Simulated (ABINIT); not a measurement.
**Beyond one shot: NbAgO3 (Pm-3m)**

Wanted: G0W0 and self-consistent gaps of NbAgO3 (Pm-3m), with the cost of the cycles.

Main program and level: ABINIT 10.8.3; LDA and many-body steps on it, plane waves.

### 1. The starting structure

It takes space group Pm-3m (No. 221, cubic). Conventional cell: a = 4.024 Å, b = 4.024 Å, c = 4.024 Å, α = 90.00°, β = 90.00°, γ = 90.00°. Nearest to Nb lie 6 O at 2.01 Å. Nearest to Ag lie 12 O at 2.85 Å. Nearest to O lie 2 Nb at 2.01 Å. Farther neighbours and most contacts between anions are not listed.

Structure file:

```cif
data_structure
_symmetry_space_group_name_H-M 'Pm-3m'
_symmetry_Int_Tables_number 221
_cell_length_a 4.0240
_cell_length_b 4.0240
_cell_length_c 4.0240
_cell_angle_alpha 90.000
_cell_angle_beta 90.000
_cell_angle_gamma 90.000
_cell_volume 65.16
loop_
_atom_site_label
_atom_site_type_symbol
_atom_site_symmetry_multiplicity
_atom_site_Wyckoff_symbol
_atom_site_fract_x
_atom_site_fract_y
_atom_site_fract_z
_atom_site_occupancy
Nb1 Nb 1 a 0.00000 0.00000 0.00000 1
Ag1 Ag 1 b 0.50000 0.50000 0.50000 1
O1 O 3 d 0.50000 0.00000 0.00000 1
```

The cell and positions are those that the Materials Project relaxed with its own functionals (PBE, PBE+U or r2SCAN), kept fixed.

### 2. Empty states on the mesh, 2×2×2 mesh, 55 bands

This step: ABINIT 10.8.3; DFT, LDA, plane waves, norm-conserving pseudopotentials.

The sums over transitions need many empty states on a uniform mesh; this step solves for them.

File run.abi:

```
acell 3*1.0 Angstrom
rprim 
  4.023986000000 0.000000000000 0.000000000000
  0.000000000000 4.023986000000 0.000000000000
  0.000000000000 0.000000000000 4.023986000000
ntypat 3
znucl 41 47 8
natom 5
typat 1 2 3 3 3
xred 
  0.000000000000 0.000000000000 0.000000000000
  0.500000000000 0.500000000000 0.500000000000
  0.500000000000 0.000000000000 0.000000000000
  0.000000000000 0.500000000000 0.000000000000
  0.000000000000 0.000000000000 0.500000000000
pp_dirpath "pseudos"
pseudos "Nb.upf, Ag.upf, O.upf"
ecut 39
ngkpt 2 2 2
nshiftk 1
shiftk 0 0 0
kptopt 1
chksymbreak 0
iscf -2
irdden 1
istwfk *1
nband 55
nbdbuf 4
tolwfr 1e-09
nstep 60
prtvol 0
indata_prefix "in"
outdata_prefix "out"
tmpdata_prefix "tmp"
```

Command:

```sh
$ OMP_NUM_THREADS=1 mpirun -n 4 abinit run.abi > log
```

Numbers of over 12 decimals in the logs are rounded to 6 here.

What it wrote:

```text
.Version 10.8.3 of ABINIT. v10.8.2 released Aug 2026.

 Symmetries : space group Pm -3 m (#221); Bravais cP (primitive cubic)
[... echo of the input left out ...]
== DATASET  1 ==================================================================
-   mpi_nproc: 4, omp_nthreads: 1 (-1 if OMP is not activated)

--- !DatasetInfo
iteration_state: {dtset: 1, }
dimensions: {natom: 5, nkpt: 4, mband: 55, nsppol: 1, nspinor: 1, nspden: 1, mpw: 5137, }
cutoff_energies: {ecut:  39.0, pawecutdg:  -1.0, }
[...]
0.63843    0.63843    0.66805    0.66805    0.72284    0.91694    0.91694    0.91694
   0.94351    0.96963    0.96963    0.96963    1.01035    1.01035    1.01035    1.07929
   1.16266    1.16266    1.16266    1.33076    1.33078    1.33088    1.38477
 prteigrs : prtvol=0 or 1, do not print more k-points.

== END DATASET(S) ==============================================================
================================================================================

 -outvars: echo values of variables after computation  --------
            nband          55
             nkpt           4
          spgroup         221
 [... the other variables as echoed above ...]

 Calculation completed.
```

Run time: 7.8 s. Hardware: 4 MPI ranks of Arm Neoverse V2, shared host; peak memory 0.29 GiB; 31 s of CPU time.

This step gave:

```
gap                                                           : 1.309 eV
k of the valence top                                          : 0.5, 0.5, 0
k of the conduction bottom                                    : 0.5, 0, 0
least direct gap                                              : 1.513 eV
k points computed                                             : 4
lowest point of the top converged band, above the valence top : 25.81 eV
```

On this mesh the gap is 1.309 eV.

The density comes from a self-consistent run that is not shown.

### 3. Screening, 2×2×2 mesh, 51 bands, screening to 87.1 eV

The RPA dielectric matrix is built and inverted for each q.

This step: RPA screening on LDA, plane waves, norm-conserving pseudopotentials.

run.abi, as its differences from that of step 2:

```diff
@@ -23,10 +23,11 @@
 chksymbreak 0
-iscf -2
-irdden 1
 istwfk *1
-nband 55
-nbdbuf 4
-tolwfr 1e-09
-nstep 60
-prtvol 0
+occopt 1
+irdwfk 1
+optdriver 3
+nband 51
+ecuteps 3.2
+inclvkb 2
+awtr 1
+symchi 1
 indata_prefix "in"
```

What it wrote:

```text
.Version 10.8.3 of ABINIT. v10.8.2 released Aug 2026.

 Symmetries : space group Pm -3 m (#221); Bravais cP (primitive cubic)
[... echo of the input left out ...]
== DATASET  1 ==================================================================
-   mpi_nproc: 4, omp_nthreads: 1 (-1 if OMP is not activated)

--- !DatasetInfo
iteration_state: {dtset: 1, }
dimensions: {natom: 5, nkpt: 4, mband: 51, nsppol: 1, nspinor: 1, nspden: 1, mpw: 5137, }
cutoff_energies: {ecut:  39.0, pawecutdg:  -1.0, }
electrons: {nelect:   5.00000000E+01, charge:   0.00000000E+00, occopt:   1.00000000E+00, tsmear:   1.00000000E-02, }

 SCREENING: Calculation of the susceptibility and dielectric matrices

 Based on a program developped by R.W. Godby, V. Olevano, G. Onida, and L. Reining.
 Incorporated in ABINIT by V. Olevano, G.-M. Rignanese, and M. Torrent.
.Using double precision arithmetic ; gwpc =  8

[... cell and pseudopotentials left out ...]
--------------------------------------------------------------------------------

 ==== K-mesh for the wavefunctions ====
 Number of points in the irreducible wedge :     4
[... list of points left out ...]
 Together with 48 symmetry operations and time-reversal symmetry
 yields     8 points in the full Brillouin Zone.

 ==== Q-mesh for the screening function ====
 Number of points in the irreducible wedge :     4
[... list of points left out ...]
 Together with 48 symmetry operations and time-reversal symmetry
 yields     8 points in the full Brillouin Zone.

 setmesh: FFT mesh size selected  =    27x   27x   27
          total number of points  =        19683

 vcoul_init : cutoff-mode = AUXILIARY_FUNCTION
 q-points for optical limit:   1
     1)      0.000010    0.000020    0.000030

- screening: taking advantage of time-reversal symmetry
- Maximum band index for partially occupied states nbvw = 25
- Remaining bands to be divided among processors   nbcw = 26
- Number of bands treated by each node ~6

 Number of electrons calculated from density =   50.0000; Expected =   50.0000
 average of density, n =  0.113711
 r_s =    1.2805
 omega_plasma =   32.5280 [eV]

 calculating chi0 at frequencies [eV] :
  1    0.000000E+00    0.000000E+00
  2    0.000000E+00    3.252802E+01

--------------------------------------------------------------------------------
  q-point number  1        q = ( 0.000000, 0.000000, 0.000000) [r.l.u.]
--------------------------------------------------------------------------------
[... chi0 elements left out ...]
 For q-point:  0.000010 0.000020 0.000030
  dielectric constant =  18.1770
  dielectric constant without local fields =  18.9501

  Average fulfillment of the sum rule on Im[epsilon] for q-point    1 :     24.30  [%]
[... wings left out ...]
  q-point number  2        q = ( 0.500000, 0.000000, 0.000000) [r.l.u.]
--------------------------------------------------------------------------------
[... chi0 elements left out ...]
  Average fulfillment of the sum rule on Im[epsilon] for q-point    2 :     34.51  [%]

 [... 2 further q-points ...]
```

Run time: 5.4 s. Hardware: 4 MPI ranks; peak memory 0.49 GiB.

Numbers from this step:

| Property | Result |
| --- | --- |
| ε∞ with local fields, on this mesh, along the program's q direction | 18.18 |
| the same without local fields | 18.95 |
| plasma frequency | 32.53 eV |
| plane waves in the screening matrix | 123 |

Local fields lower ε∞ by 4 %. On a Γ-centred mesh this coarse the value itself is usually too large, while a short band sum pulls it down.

### 4. G0W0

The self-energy is evaluated for the states that the input lists, and the levels follow from it, in one-shot runs by the linearised quasiparticle equation.

This step: G0W0 on LDA, plane waves, norm-conserving pseudopotentials.

run.abi, as its differences from that of step 3:

```diff
@@ -26,8 +26,19 @@
 irdwfk 1
-optdriver 3
+optdriver 4
 nband 51
+gwcalctyp 0
+ecutsigx 39
+symsigma 1
+nkptgw 3
+kptgw 
+  0.5000000000 0.5000000000 0.0000000000
+  0.5000000000 0.0000000000 0.0000000000
+  0.0000000000 0.0000000000 0.0000000000
+bdgw 
+  23 27
+  24 28
+  23 28
 ecuteps 3.2
-inclvkb 2
-awtr 1
-symchi 1
+irdscr 1
+ppmodel 1
 indata_prefix "in"
```

What it wrote:

```text
.Version 10.8.3 of ABINIT. v10.8.2 released Aug 2026.

 Symmetries : space group Pm -3 m (#221); Bravais cP (primitive cubic)
[... echo of the input left out ...]
== DATASET  1 ==================================================================
-   mpi_nproc: 4, omp_nthreads: 1 (-1 if OMP is not activated)

--- !DatasetInfo
iteration_state: {dtset: 1, }
dimensions: {natom: 5, nkpt: 4, mband: 51, nsppol: 1, nspinor: 1, nspden: 1, mpw: 5137, }
cutoff_energies: {ecut:  39.0, pawecutdg:  -1.0, }
electrons: {nelect:   5.00000000E+01, charge:   0.00000000E+00, occopt:   1.00000000E+00, tsmear:   1.00000000E-02, }

 SIGMA: Calculation of the GW corrections

 Based on a program developped by R.W. Godby, V. Olevano, G. Onida, and L. Reining.
 Incorporated in ABINIT by V. Olevano, G.-M. Rignanese, and M. Torrent.
.Using double precision arithmetic ; gwpc =  8

[... cell and pseudopotentials left out ...]
--------------------------------------------------------------------------------

 ==== K-mesh for the wavefunctions ====
 Number of points in the irreducible wedge :     4
[... list of points left out ...]
 Together with 48 symmetry operations and time-reversal symmetry
 yields     8 points in the full Brillouin Zone.

 ==== Q-mesh for screening function ====
 Number of points in the irreducible wedge :     4
[... list of points left out ...]
 Together with 48 symmetry operations and time-reversal symmetry
 yields     8 points in the full Brillouin Zone.

 vcoul_init : cutoff-mode = AUXILIARY_FUNCTION
 q-points for optical limit:   1
     1)      0.000010    0.000020    0.000030
 setmesh: FFT mesh size selected  =    45x   45x   45
          total number of points  =        91125

 Number of electrons calculated from density =   50.0000; Expected =   50.0000
 average of density, n =  0.113711
 r_s =    1.2805
 omega_plasma =   32.5280 [eV]

 === KS Band Gaps ===
  >>>> For spin  1
   Minimum direct gap =   1.5134 [eV], located at k-point      :   0.5000  0.0000  0.0000
   Fundamental gap    =   1.3087 [eV], Top of valence bands at :   0.5000  0.5000  0.0000
                                       Bottom of conduction at :   0.5000  0.0000  0.0000
 SIGMA fundamental parameters:
 PLASMON POLE MODEL  1
 number of plane-waves for SigmaX                 5137
 number of plane-waves for SigmaC and W            123
 number of plane-waves for wavefunctions          5137
 number of bands                                    51
 number of independent spin polarizations            1
 number of spinorial components                      1
 number of k-points in IBZ                           4
 number of q-points in IBZ                           4
 number of symmetry operations                      48
 number of k-points in BZ                            8
 number of q-points in BZ                            8
 number of frequencies for dSigma/dE                 9
 frequency step for dSigma/dE [eV]                0.25
 number of omega for Sigma on real axis              0
 max omega for Sigma on real axis  [eV]           0.00
 zcut for avoiding poles [eV]                     0.10

 EPSILON^-1 parameters (SCR file):
 dimension of the eps^-1 matrix on file            123
 dimension of the eps^-1 matrix used               123
 number of plane-waves for wavefunctions          5137
 number of bands                                    51
 number of q-points in IBZ                           4
 number of frequencies                               2
 number of real frequencies                          1
 number of imag frequencies                          1

 matrix elements of self-energy operator (all in [eV])

 Perturbative Calculation

--- !SelfEnergy_ee
iteration_state: {dtset: 1, }
kpoint     : [   0.500,    0.500,    0.000, ]
spin       : 1
KS_gap     :    3.797
QP_gap     :    5.189
Delta_QP_KS:    1.392
data: !SigmaeeData |
     Band     E0 <VxcDFT>   SigX SigC(E0)      Z dSigC/dE  Sig(E)    E-E0       E
       23   5.202 -23.628 -29.334   5.633   0.775  -0.290 -23.685  -0.057   5.146
       24   5.202 -23.628 -29.334   5.633   0.775  -0.290 -23.685  -0.057   5.146
       25   5.828 -21.234 -26.089   5.494   0.757  -0.321 -20.750   0.485   6.312
       26   9.625 -18.661 -12.514  -3.726   0.775  -0.290 -16.785   1.877  11.501
       27   9.625 -18.661 -12.514  -3.726   0.775  -0.290 -16.785   1.877  11.501

--- !SelfEnergy_ee
iteration_state: {dtset: 1, }
kpoint     : [   0.500,    0.000,    0.000, ]
spin       : 1
KS_gap     :    1.513
QP_gap     :    3.178
Delta_QP_KS:    1.664
data: !SigmaeeData |
     Band     E0 <VxcDFT>   SigX SigC(E0)      Z dSigC/dE  Sig(E)    E-E0       E
       24   5.623 -22.855 -28.360   5.699   0.767  -0.303 -22.706   0.149   5.772
[...]
--- !SelfEnergy_ee
iteration_state: {dtset: 1, }
kpoint     : [   0.000,    0.000,    0.000, ]
spin       : 1
KS_gap     :    2.559
QP_gap     :    3.769
Delta_QP_KS:    1.210
data: !SigmaeeData |
     Band     E0 <VxcDFT>   SigX SigC(E0)      Z dSigC/dE  Sig(E)    E-E0       E
[...]
26   7.287 -16.852 -10.956  -3.741   0.804  -0.244 -15.120   1.732   9.020
       27   7.287 -16.852 -10.956  -3.741   0.804  -0.244 -15.120   1.732   9.020
       28   7.287 -16.852 -10.956  -3.741   0.804  -0.244 -15.120   1.732   9.020

== END DATASET(S) ==============================================================
================================================================================

 -outvars: echo values of variables after computation  --------
           etotal      0.0000000000E+00
            nband          51
             nkpt           4
          spgroup         221
 [... the other variables as echoed above ...]

 Calculation completed.
```

It took 4.2 s on 4 MPI ranks; peak memory 0.72 GiB; 17 s of CPU time.

This step gave:

| Item | Value |
| --- | --- |
| G0W0 gap on the points computed | 2.637 eV |
| starting gap on the mesh | 1.309 eV |
| k of the valence top | 0.5, 0.5, 0 |
| k of the conduction bottom | 0.5, 0, 0 |
| Z at the valence top | 0.757 |
| Z at the conduction bottom | 0.806 |
| least direct G0W0 gap on the computed points | 3.177 eV |

The gap on the mesh goes from 1.31 eV to 2.64 eV, a correction of +1.33 eV.

### 5. QSGW, cycle 1

This step: QSGW on LDA, plane waves, norm-conserving pseudopotentials.

run.abi, as its differences from that of step 4:

```diff
@@ -28,14 +28,16 @@
 nband 51
-gwcalctyp 0
+gwcalctyp 28
 ecutsigx 39
-symsigma 1
-nkptgw 3
+symsigma 0
+nkptgw 4
 kptgw 
+  0.0000000000 0.0000000000 0.0000000000
+  0.5000000000 0.0000000000 0.0000000000
   0.5000000000 0.5000000000 0.0000000000
-  0.5000000000 0.0000000000 0.0000000000
-  0.0000000000 0.0000000000 0.0000000000
+  0.5000000000 0.5000000000 0.5000000000
 bdgw 
-  23 27
-  24 28
-  23 28
+  12 34
+  12 34
+  12 34
+  12 34
 ecuteps 3.2
@@ -43,2 +45,3 @@
 ppmodel 1
+rhoqpmix 0.3
 indata_prefix "in"
```

What it wrote:

```text
.Version 10.8.3 of ABINIT. v10.8.2 released Aug 2026.

 Symmetries : space group Pm -3 m (#221); Bravais cP (primitive cubic)
[... echo of the input left out ...]
== DATASET  1 ==================================================================
-   mpi_nproc: 4, omp_nthreads: 1 (-1 if OMP is not activated)

--- !DatasetInfo
iteration_state: {dtset: 1, }
dimensions: {natom: 5, nkpt: 4, mband: 51, nsppol: 1, nspinor: 1, nspden: 1, mpw: 5137, }
cutoff_energies: {ecut:  39.0, pawecutdg:  -1.0, }
electrons: {nelect:   5.00000000E+01, charge:   0.00000000E+00, occopt:   1.00000000E+00, tsmear:   1.00000000E-02, }

 SIGMA: Calculation of the GW corrections

 Based on a program developped by R.W. Godby, V. Olevano, G. Onida, and L. Reining.
 Incorporated in ABINIT by V. Olevano, G.-M. Rignanese, and M. Torrent.
.Using double precision arithmetic ; gwpc =  8

[... cell and pseudopotentials left out ...]
--------------------------------------------------------------------------------

 ==== K-mesh for the wavefunctions ====
 Number of points in the irreducible wedge :     4
[... list of points left out ...]
 Together with 48 symmetry operations and time-reversal symmetry
 yields     8 points in the full Brillouin Zone.

 ==== Q-mesh for screening function ====
 Number of points in the irreducible wedge :     4
[... list of points left out ...]
 Together with 48 symmetry operations and time-reversal symmetry
 yields     8 points in the full Brillouin Zone.

 vcoul_init : cutoff-mode = AUXILIARY_FUNCTION
 q-points for optical limit:   1
     1)      0.000010    0.000020    0.000030
 setmesh: FFT mesh size selected  =    45x   45x   45
          total number of points  =        91125

 Number of electrons calculated from density =   50.0000; Expected =   50.0000
[...]
--- !SelfEnergy_ee
iteration_state: {dtset: 1, }
kpoint     : [   0.500,    0.500,    0.000, ]
spin       : 1
KS_gap     :    3.797
QP_gap     :    5.576
Delta_QP_KS:    1.779
data: !SigmaeeData |
     Band     E_DFT   <VxcDFT>   E(N-1)  <Hhartree>   SigX  SigC[E(N-1)]    Z     dSigC/dE  Sig[E(N)]  DeltaE  E(N)_pert E(N)_diago
[...]
--- !SelfEnergy_ee
iteration_state: {dtset: 1, }
kpoint     : [   0.500,    0.500,    0.500, ]
spin       : 1
KS_gap     :    3.447
QP_gap     :    4.674
Delta_QP_KS:    1.228
data: !SigmaeeData |
     Band     E_DFT   <VxcDFT>   E(N-1)  <Hhartree>   SigX  SigC[E(N-1)]    Z     dSigC/dE  Sig[E(N)]  DeltaE  E(N)_pert E(N)_diago
[...]
33    16.193   -21.524    16.193    37.717   -13.883    -4.530     1.000     0.000   -18.412     3.111    19.305    19.310
       34    16.193   -21.524    16.193    37.717   -13.882    -4.530     1.000     0.000   -18.413     3.111    19.304    19.311

 New Fermi energy :        2.861528E-01 Ha ,    7.786614E+00 eV

 === QP Band Gaps ===
  >>>> For spin  1
   Minimum direct gap =   3.4168 [eV], located at k-point      :   0.5000  0.0000  0.0000
   Fundamental gap    =   2.4464 [eV], Top of valence bands at :   0.5000  0.5000  0.0000
                                       Bottom of conduction at :   0.0000  0.0000  0.0000

 writing QP data on file : out_QPS

 Convergence of QP corrections
 >>>>> For spin  1 <<<<<
.  kptgw no:  1; Maximum DeltaE = (   0.646   0.001) for band index: 20
.  kptgw no:  2; Maximum DeltaE = (   0.441  -0.001) for band index: 21
.  kptgw no:  3; Maximum DeltaE = (  -0.072  -0.000) for band index: 23
.  kptgw no:  4; Maximum DeltaE = (  -0.557   0.000) for band index: 22

== END DATASET(S) ==============================================================
================================================================================

 -outvars: echo values of variables after computation  --------
           etotal      0.0000000000E+00
            nband          51
             nkpt           4
          spgroup         221
 [... the other variables as echoed above ...]

 Calculation completed.
```

The job ended after 12 s (4 MPI ranks; peak memory 1.2 GiB; 47 s of CPU time).

Numbers from this step:

| Quantity | Value |
| --- | --- |
| quasiparticle gap on the mesh | 2.447 eV |
| gap of the density functional on the mesh | 1.309 eV |
| k of the valence top | 0.5, 0.5, 0 |
| k of the conduction bottom | 0, 0, 0 |
| Z at the valence top | 1 |
| Z at the conduction bottom | 1 |
| least direct quasiparticle gap on the computed points | 3.417 eV |

Against G0W0 in ABINIT (2×2×2 mesh, 51 bands, screening to 87.1 eV, Godby-Needs plasmon pole), the gap moves by −0.190 eV.

(Continued in part 2 of 3.)

[Paths, hosts, dates, memory and timing lines, banners, echoed tables and standing remarks are left out of the program output.]

[Logs are printed without paths, hosts, clocks, repeated set-up lines and the standing remarks that a program may print on its own settings, such as how far it seeks lower states.]

[Runs of the session that timed out or met a known fault of the program may be left out.]

[Hosts, paths, dates, database ids (printed as entryN), source tags and the programs' standing remarks are cut or masked in the printed files.]

[G0W0 gaps are taken among the corrected bands and points alone; a level outside them can change the order at an edge.]

[Where the unnamed code stands beside ABINIT at settings called matched, ABINIT's density can come from a denser mesh and the files from another edition; pairs whose starting gaps differed by over 0.03 eV were left out, so agreement reads better than it is.]
